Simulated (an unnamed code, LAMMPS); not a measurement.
## How settings change the result for amorphous Al2O3 (155 atoms)

One fixed geometry of amorphous Al2O3 (155 atoms) is solved on a ladder of settings. A setting counts as converged where the r.m.s. difference of forces stays under 1 % of the r.m.s. force.

Calculated with the unnamed code; Kohn-Sham DFT, PBE, PAW (set soft_2), plane waves.

Measured values to set the calculation against. The mean number of oxygen atoms around aluminium in anodized alumina glass was determined from the peak areas of a solid-state aluminium NMR spectrum (“Structure of alumina glass”, 2022, PMC8752723): number of O about Al 4.73.

Most raw output is cut from this account.

## (1) Set-up

The cell holds 155 atoms: 62 Al and 93 O. Its edges and angles: a = 12.259 Å, b = 12.259 Å, c = 12.259 Å, α = 90.0°, β = 90.0°, γ = 90.0°. 155 atoms (62 Al, 93 O) placed at random at 2.85 g/cm³, melted at 5000 K for 10 ps at fixed volume with the Morse and Coulomb pair potential with partial charges (Pedone, Malavasi, Menziani, Cormack and Segre, J. Phys. Chem. B 110, 11780 (2006)). Quenched from 5000 K to 300 K at 20 K/ps and fixed volume, held 5 ps, then minimised at fixed cell.

What the set-up can't give: The quench rate of 20 K/ps is many orders above laboratory rates, so the cell is likely richer in defects and strain than a real sample. The starting topology of bonds comes from the classical model, and needn't be the one that DFT or experiment would give. Only the Γ point is sampled in the main run, in a cell whose shortest periodic width is 12 Å.

## (2) Making the structure

A classical potential supplies the starting structure, since it reaches far longer times than DFT.

This step: classical MD, Morse and Coulomb pair potential with partial charges (Pedone, Malavasi, Menziani, Cormack and Segre, J. Phys. Chem. B 110, 11780 (2006)) (LAMMPS 22 Jul 2025 - Update 4).

File in.lmp:

```
# melt-quench of Al62O93
units metal
atom_style charge
boundary p p p
region box block 0 12.2588 0 12.2588 0 12.2588
create_box 2 box
mass 1 26.9815   # Al
mass 2 15.9990   # O
create_atoms 1 random 62 207889 NULL overlap 1.5 maxtry 2000
create_atoms 2 random 93 207896 NULL overlap 1.5 maxtry 2000
pair_style hybrid/overlay pedone 5.5 coul/long 8.0
pair_coeff * * coul/long
pair_coeff 1 2 pedone 0.361581 1.900442 2.164818 0.9   # Al-O
pair_coeff 2 2 pedone 0.042395 1.379316 3.618701 22   # O-O
set type 1 charge 1.8
set type 2 charge -1.2
kspace_style pppm 1.0e-4
neigh_modify delay 0 every 1 check yes
thermo_style custom step time temp pe press density
thermo_modify norm yes
timestep 0.002
thermo 100
min_style cg
minimize 1e-4 1e-4 200 2000
reset_timestep 0
velocity all create 5000 207890 mom yes dist gaussian
fix lim all nve/limit 0.05
fix lan all langevin 5000 5000 0.2 207891 zero yes
thermo 500
run 1000 post no
unfix lim
unfix lan
thermo 833
fix md all nvt temp 5000 5000 0.2
run 5000 post no
unfix md
thermo 11750
fix md all nvt temp 5000 300 0.2
run 117500 post no
unfix md
thermo 1250
fix md all nvt temp 300 300 0.2
run 2500 post no
unfix md
thermo 100
min_style cg
minimize 0 1e-3 2000 20000
write_dump all custom glass.dump id type xs ys zs modify sort id
```

On the command line:

```console
$ lmp -in in.lmp -log none -nocite
```

## (3) Plane-wave single point

This run is the reference for what follows, at a cutoff of 420 eV.

File input.yaml:

```yaml
crystal:
  lattice:
    - [12.2588, 0.0, 0.0]
    - [0.0, 12.2588, 0.0]
    - [0.0, 0.0, 12.2588]
  atoms:
    - { symbol: Al, position: [0.46474, 0.58807, 0.91526] }
    - { symbol: Al, position: [0.10501, 0.7918, 0.02144] }
    - { symbol: Al, position: [0.26863, 0.75905, 0.23732] }
    - { symbol: Al, position: [0.92562, 0.05735, 0.66717] }
    - { symbol: Al, position: [0.29845, 0.63383, 0.50963] }
    - { symbol: Al, position: [0.17729, 0.03316, 0.66246] }
    - { symbol: Al, position: [0.6336, 0.38014, 0.71147] }
    - { symbol: Al, position: [0.70867, 0.62382, 0.9038] }
    - { symbol: Al, position: [0.61645, 0.64337, 0.70892] }
    - { symbol: Al, position: [0.4493, 0.00632, 0.45425] }
    - { symbol: Al, position: [0.83223, 0.27889, 0.00941] }
    - { symbol: Al, position: [0.62489, 0.15499, 0.57243] }
    - { symbol: Al, position: [0.81814, 0.45421, 0.17081] }
    - { symbol: Al, position: [0.17891, 0.23313, 0.00721] }
    - { symbol: Al, position: [0.01776, 0.86024, 0.79504] }
    - { symbol: Al, position: [0.9214, 0.71081, 0.19588] }
    - { symbol: Al, position: [0.47942, 0.24719, 0.37972] }
    - { symbol: Al, position: [0.68616, 0.25738, 0.19418] }
    - { symbol: Al, position: [0.1846, 0.31442, 0.25538] }
    - { symbol: Al, position: [0.08135, 0.1219, 0.41755] }
    - { symbol: Al, position: [0.31089, 0.4769, 0.715] }
    - { symbol: Al, position: [0.27088, 0.39209, 0.47602] }
    - { symbol: Al, position: [0.97617, 0.09267, 0.05693] }
    - { symbol: Al, position: [0.5012, 0.86999, 0.28605] }
    - { symbol: Al, position: [0.47508, 0.81458, 0.56547] }
    - { symbol: Al, position: [0.32818, 0.88524, 0.85261] }
    - { symbol: Al, position: [0.95504, 0.25636, 0.25524] }
    - { symbol: Al, position: [0.60303, 0.37292, 0.96822] }
    - { symbol: Al, position: [0.66398, 0.784, 0.11054] }
    - { symbol: Al, position: [0.79396, 0.80983, 0.76459] }
    - { symbol: Al, position: [0.22575, 0.7847, 0.65318] }
    - { symbol: Al, position: [0.55948, 0.53807, 0.14141] }
    [... 117 atom lines left out ...]
    - { symbol: O, position: [0.39492, 0.3156, 0.47628] }
    - { symbol: O, position: [0.57311, 0.74874, 0.63586] }
    - { symbol: O, position: [0.81922, 0.30449, 0.23213] }
    - { symbol: O, position: [0.44762, 0.48604, 0.20625] }
    - { symbol: O, position: [0.59891, 0.07622, 0.69414] }
    - { symbol: O, position: [0.97676, 0.18652, 0.68677] }
kpoints:
  mp_grid: { grid: [1, 1, 1] }
hamiltonian:
  xc: pbe
scf:
  occupations: { method: fixed }
output:
  forces: true
  stress: true
  populations: true
  dos:
    method: { smearing: { sigma: 0.1 } }
    de: 0.1
    projected: { site_lists: { Al: [Al], O: [O] } }
  eigenvalues: true
  write_density: true
  write_potential: true
  volumetric_format: npy
  elf: true
```

On the command line:

```console
$ dft run input.yaml --threads 4 --pin off --max-ram 8192MiB --backend cpu --events-out ev --progress --plain --runs-dir out
```

It took 15 s on 4 threads of AMD EPYC 9B45 (Zen 5), shared host; peak memory 2.8 GiB; 57 s of CPU time.

The program notes that the exchange-correlation potential is rough where the density is thin.

Numbers from this run:

```
free energy                                      : -86302.5527 eV
free energy per atom                             : -556.7907 eV/atom
SCF cycles                                       : 9
pressure                                         : 6.083 GPa
r.m.s. force component                           : 0.4307 eV/Å
longest force                                    : 1.737 eV/Å
Fermi energy                                     : 5.205 eV
gap (highest filled to lowest empty level) : 2.717 eV
spilling of the projection                       : 0.008513
```

The r.m.s. force component of 0.43 eV/Å and the pressure of 6.1 GPa set the scale for the differences below.

## (4) K-mesh 2×2×2

Large cells are often run on few k-points; this run checks whether the reference had enough.

input.yaml, the sections that differ from step 3:

```yaml
kpoints:
  mp_grid: { grid: [2, 2, 2] }
output:
  forces: true
  stress: true
  populations: true
  dos:
    method: { smearing: { sigma: 0.15 } }
    de: 0.1
    projected: { site_lists: { Al: [Al], O: [O] } }
  eigenvalues: true
# crystal, hamiltonian, scf: as in step 3
```

Run time: 2.3 min. Hardware: 4 threads; peak memory 7.3 GiB; 8.8 min of CPU time.

The program notes that it cut back its work space to fit the memory limit.

Forces differ from the reference by 1.4 meV/Å r.m.s., 0.32 % of their size, within a tolerance of 1 %; the energy by -0.42 meV/atom. It took 2.3 min and 9 cycles; the reference's time can't be set against it, since the two runs asked for unlike analyses.

## (5) Dispersion D4

Semilocal functionals miss long-range dispersion, so a term for it is added. Such a term doesn't depend on the density, so the levels stay.

This step: Kohn-Sham DFT, PBE+D4, PAW (set soft_2), plane waves (unnamed code).

input.yaml, the sections that differ from step 4:

```yaml
kpoints:
  mp_grid: { grid: [1, 1, 1] }
hamiltonian:
  xc: pbe
  dispersion: d4
output:
  forces: true
  stress: true
  populations: true
  dos:
    method: { smearing: { sigma: 0.08 } }
    de: 0.1
    projected: { site_lists: { Al: [Al], O: [O] } }
  eigenvalues: true
# crystal, scf: as in step 4
```

The job ended after 16 s (4 threads; peak memory 2.7 GiB; 57 s of CPU time).

Forces differ from the reference by 16 meV/Å r.m.s., 3.6 % of their size; the pressure by -2.8 GPa.

## (6) Cutoff 600 eV

The basis is enlarged, to see how much basis error the reference still holds. It goes from 420 to 600 eV.

This step: Kohn-Sham DFT, PBE, PAW (set soft_2), plane waves (unnamed code).

input.yaml, the sections that differ from step 5:

```yaml
hamiltonian:
  xc: pbe
output:
  forces: true
  stress: true
  populations: true
  dos:
    method: { smearing: { sigma: 0.15 } }
    de: 0.1
    projected: { site_lists: { Al: [Al], O: [O] } }
  eigenvalues: true
basis:
  ecutwfc: "600 eV"
# crystal, kpoints, scf: as in step 5
```

Elapsed: 21 s, on 4 threads; peak memory 4.2 GiB.

Forces differ from the reference by 0.65 meV/Å r.m.s., 0.15 % of their size, well within a tolerance of 1 %; the energy by -3.5 meV/atom. It took 21 s and 9 cycles; the reference's time can't be set against it, since the two runs asked for unlike analyses.

## (7) Functional HSE06

HSE06 mixes in a quarter of exact exchange at short range, which counters self-interaction, at a higher cost.

This step: Kohn-Sham DFT, HSE06, PAW (set soft_2), plane waves (unnamed code).

input.yaml, the sections that differ from step 6:

```yaml
hamiltonian:
  xc: hse06
output:
  forces: true
  stress: true
  populations: true
  dos:
    method: { smearing: { sigma: 0.08 } }
    de: 0.1
    projected: { site_lists: { Al: [Al], O: [O] } }
  eigenvalues: true
# crystal, kpoints, scf: as in step 6
# basis: removed
```

The job ended after 3.7 min (4 threads; peak memory 7.2 GiB; 14 min of CPU time).

The program notes that the exchange threshold is loose for the stress and the SCF threshold is loose for the stress.

Forces differ from the reference by 94 meV/Å r.m.s., 22 % of their size; the pressure by -5.2 GPa and the gap by +1.6 eV. It took 3.7 min and 16 cycles; the reference's time can't be set against it, since the two runs asked for unlike analyses.

The run gave:

| Property | Result |
| --- | --- |
| free energy | -86320.7201 eV |
| free energy per atom | -556.9079 eV/atom |
| SCF cycles | 16 |
| pressure | 0.9312 GPa |
| r.m.s. force component | 0.409 eV/Å |
| longest force | 1.694 eV/Å |
| Fermi energy | 4.002 eV |
| gap (highest filled to lowest empty level) | 4.357 eV |
| spilling of the projection | 0.008928 |

Length of the force by element and coordination:

| element | coordination | atoms | mean length of the force (eV/Å) | spread | least | most |
| --- | --- | --- | --- | --- | --- | --- |
| Al | all | 62 | 0.568 | 0.291 | 0.0748 | 1.45 |
| Al | 4 | 52 | 0.547 | 0.274 | 0.129 | 1.45 |
| Al | 5 | 10 | 0.674 | 0.348 | 0.0748 | 1.15 |
| O | all | 93 | 0.684 | 0.311 | 0.132 | 1.69 |
| O | 2 | 23 | 0.758 | 0.275 | 0.264 | 1.34 |
| O | 3 | 68 | 0.661 | 0.321 | 0.132 | 1.69 |
| O | 4 | 2 | 0.619 | 0.212 | 0.406 | 0.831 |

Löwdin charges by element and coordination (they lack the spilled electrons, 0.043 e an atom on average):

| element | coordination | atoms | mean charge (e) | spread | least | most |
| --- | --- | --- | --- | --- | --- | --- |
| Al | all | 62 | 1.43 | 0.027 | 1.35 | 1.49 |
| Al | 4 | 52 | 1.44 | 0.0208 | 1.38 | 1.49 |
| Al | 5 | 10 | 1.39 | 0.021 | 1.35 | 1.43 |
| O | all | 93 | -0.881 | 0.0201 | -0.930 | -0.830 |
| O | 2 | 23 | -0.908 | 0.0159 | -0.930 | -0.879 |
| O | 3 | 68 | -0.873 | 0.0106 | -0.893 | -0.830 |
| O | 4 | 2 | -0.844 | 0.0024 | -0.847 | -0.842 |

States in the cell by windows of 1 eV, zero at the Fermi level; the larger projections on atomic orbitals stand beside the total:

| from (eV) | to (eV) | total | O p | Al p |
| --- | --- | --- | --- | --- |
| -18 | -17 | 6.3 | 0.0 | 0.9 |
| -17 | -9 | 0.0 | 0.0 | 0.0 |
| -9 | -8 | 17.4 | 13.3 | 1.1 |
| -8 | -7 | 55.3 | 42.6 | 4.3 |
| -7 | -6 | 61.1 | 48.4 | 7.5 |
| -6 | -5 | 80.9 | 67.5 | 9.1 |
| -5 | -4 | 92.7 | 81.7 | 7.7 |
| -4 | -3 | 93.7 | 86.6 | 4.5 |
| -3 | -2 | 89.9 | 85.0 | 2.7 |
| -2 | -1 | 56.1 | 53.4 | 1.6 |
| -1 | 0 | 9.9 | 9.4 | 0.3 |
| 0 | 1 | 1.0 | 1.0 | 0.0 |
| 1 | 4 | 0.0 | 0.0 | 0.0 |
| 4 | 5 | 2.0 | 0.0 | 0.1 |

The curve was stored every 0.100 eV, coarse against its broadening of 0.08 eV, so these counts are rough.

With fixed occupations the program's Fermi level is the highest filled level; weight inside the gap is the broadening of levels at its edges.

Between -22 and -18 eV lie 180 more states.

The levels nearest the highest filled one (over half full), pooled over k-points and spins:

| level less the highest filled one (eV) | occupation |
| --- | --- |
| -1.02 | 2 |
| -0.802 | 2 |
| -0.691 | 2 |
| -0.285 | 2 |
| -0.254 | 2 |
| 0 | 2 |
| 4.36 | 0 |
| 5.77 | 0 |
| 5.91 | 0 |
| 5.97 | 0 |
| 6.12 | 0 |
| 6.24 | 0 |

## (8) A run with a doubtful setting

A doubtful change is made on purpose, to see how the program answers.

This step: Kohn-Sham DFT, PBE, PAW (set soft_2), plane waves (unnamed code).

File input.yaml:

```yaml
crystal:
  lattice:
    - [12.2588, 0.0, 0.0]
    - [0.0, 12.2588, 0.0]
    - [0.0, 0.0, 12.2588]
  atoms:
    - { symbol: Al, position: [0.46474, 0.58807, 0.91526] }
    - { symbol: Al, position: [0.10501, 0.7918, 0.02144] }
    - { symbol: Al, position: [0.26863, 0.75905, 0.23732] }
    - { symbol: Al, position: [0.92562, 0.05735, 0.66717] }
    - { symbol: Al, position: [0.29845, 0.63383, 0.50963] }
    - { symbol: Al, position: [0.17729, 0.03316, 0.66246] }
    - { symbol: Al, position: [0.6336, 0.38014, 0.71147] }
    - { symbol: Al, position: [0.70867, 0.62382, 0.9038] }
    - { symbol: Al, position: [0.61645, 0.64337, 0.70892] }
    - { symbol: Al, position: [0.4493, 0.00632, 0.45425] }
    - { symbol: Al, position: [0.83223, 0.27889, 0.00941] }
    - { symbol: Al, position: [0.62489, 0.15499, 0.57243] }
    - { symbol: Al, position: [0.81814, 0.45421, 0.17081] }
    - { symbol: Al, position: [0.17891, 0.23313, 0.00721] }
    - { symbol: Al, position: [0.01776, 0.86024, 0.79504] }
    - { symbol: Al, position: [0.9214, 0.71081, 0.19588] }
    - { symbol: Al, position: [0.47942, 0.24719, 0.37972] }
    - { symbol: Al, position: [0.68616, 0.25738, 0.19418] }
    - { symbol: Al, position: [0.1846, 0.31442, 0.25538] }
    - { symbol: Al, position: [0.08135, 0.1219, 0.41755] }
    - { symbol: Al, position: [0.31089, 0.4769, 0.715] }
    - { symbol: Al, position: [0.27088, 0.39209, 0.47602] }
    - { symbol: Al, position: [0.97617, 0.09267, 0.05693] }
    - { symbol: Al, position: [0.5012, 0.86999, 0.28605] }
    - { symbol: Al, position: [0.47508, 0.81458, 0.56547] }
    - { symbol: Al, position: [0.32818, 0.88524, 0.85261] }
    - { symbol: Al, position: [0.95504, 0.25636, 0.25524] }
    - { symbol: Al, position: [0.60303, 0.37292, 0.96822] }
    - { symbol: Al, position: [0.66398, 0.784, 0.11054] }
    - { symbol: Al, position: [0.79396, 0.80983, 0.76459] }
    - { symbol: Al, position: [0.22575, 0.7847, 0.65318] }
    - { symbol: Al, position: [0.55948, 0.53807, 0.14141] }
    [... 117 atom lines left out ...]
    - { symbol: O, position: [0.39492, 0.3156, 0.47628] }
    - { symbol: O, position: [0.57311, 0.74874, 0.63586] }
    - { symbol: O, position: [0.81922, 0.30449, 0.23213] }
    - { symbol: O, position: [0.44762, 0.48604, 0.20625] }
    - { symbol: O, position: [0.59891, 0.07622, 0.69414] }
    - { symbol: O, position: [0.97676, 0.18652, 0.68677] }
kpoints:
  mp_grid: { grid: [1, 1, 1] }
hamiltonian:
  xc: pbe
scf:
  occupations: { method: fixed }
  max_iter: 75
output:
  forces: true
```

Wall time 60 s (4 threads); peak memory 2.5 GiB.

Residual by cycle:

cycle, log10 residual and a bar from the least value:
```
        1        5.5 #########################
        2        5.6 ##############################
        3        5.1 ##############
        4        4.9 ######
        5        4.7
```

The run was cut off at its time limit.

After 5 cycles the residual stands at 49100.

The change made on purpose: crystal.atoms[86].position = [0.49239741, 0.2876, 0.02209].

## (9) The ladder side by side

Each row is set against the plane-wave reference (Kohn-Sham DFT, PBE, PAW (set soft_2), plane waves; r.m.s. force component 0.431 eV/Å). Energies are set beside the reference only for runs with its functional, potentials and electron count. The program adds a Pulay correction for the finite basis to its stress, so pressure follows the cutoff otherwise than in a code without one. Times are for 4 threads of AMD EPYC 9B45 (Zen 5), shared host. The reference's time includes ELF and grids, which some other runs skip.

| run | Δ force, r.m.s. (meV/Å) | share of r.m.s. force (%) | Δ energy (meV/atom) | Δ pressure (GPa) | Δ gap (eV) | cycles | time | host memory (GiB) |
| --- | --- | --- | --- | --- | --- | --- | --- | --- |
| reference | - | - | - | - | - | 9 | 15 s | 2.8 |
| k-mesh 2×2×2 | 1.38 | 0.319 | -0.423 | 0.0074 | -0.0022 | 9 | 2.3 min | 7.3 |
| dispersion D4 | 15.5 | 3.61 | - | -2.76 | 0 | 9 | 16 s | 2.7 |
| cutoff 600 eV | 0.651 | 0.151 | -3.52 | 0.0037 | 7.0e-4 | 9 | 21 s | 4.2 |
| functional HSE06 | 93.9 | 21.8 | - | -5.15 | 1.64 | 16 | 3.7 min | 7.2 |

[end of part 1 of 2]

[Logs are printed without paths, hosts, clocks, repeated set-up lines and the standing remarks that a program may print on its own settings, such as how far it seeks lower states.]

[Hosts, paths, dates, database ids (printed as entryN), source tags and the programs' standing remarks are cut or masked in the printed files.]
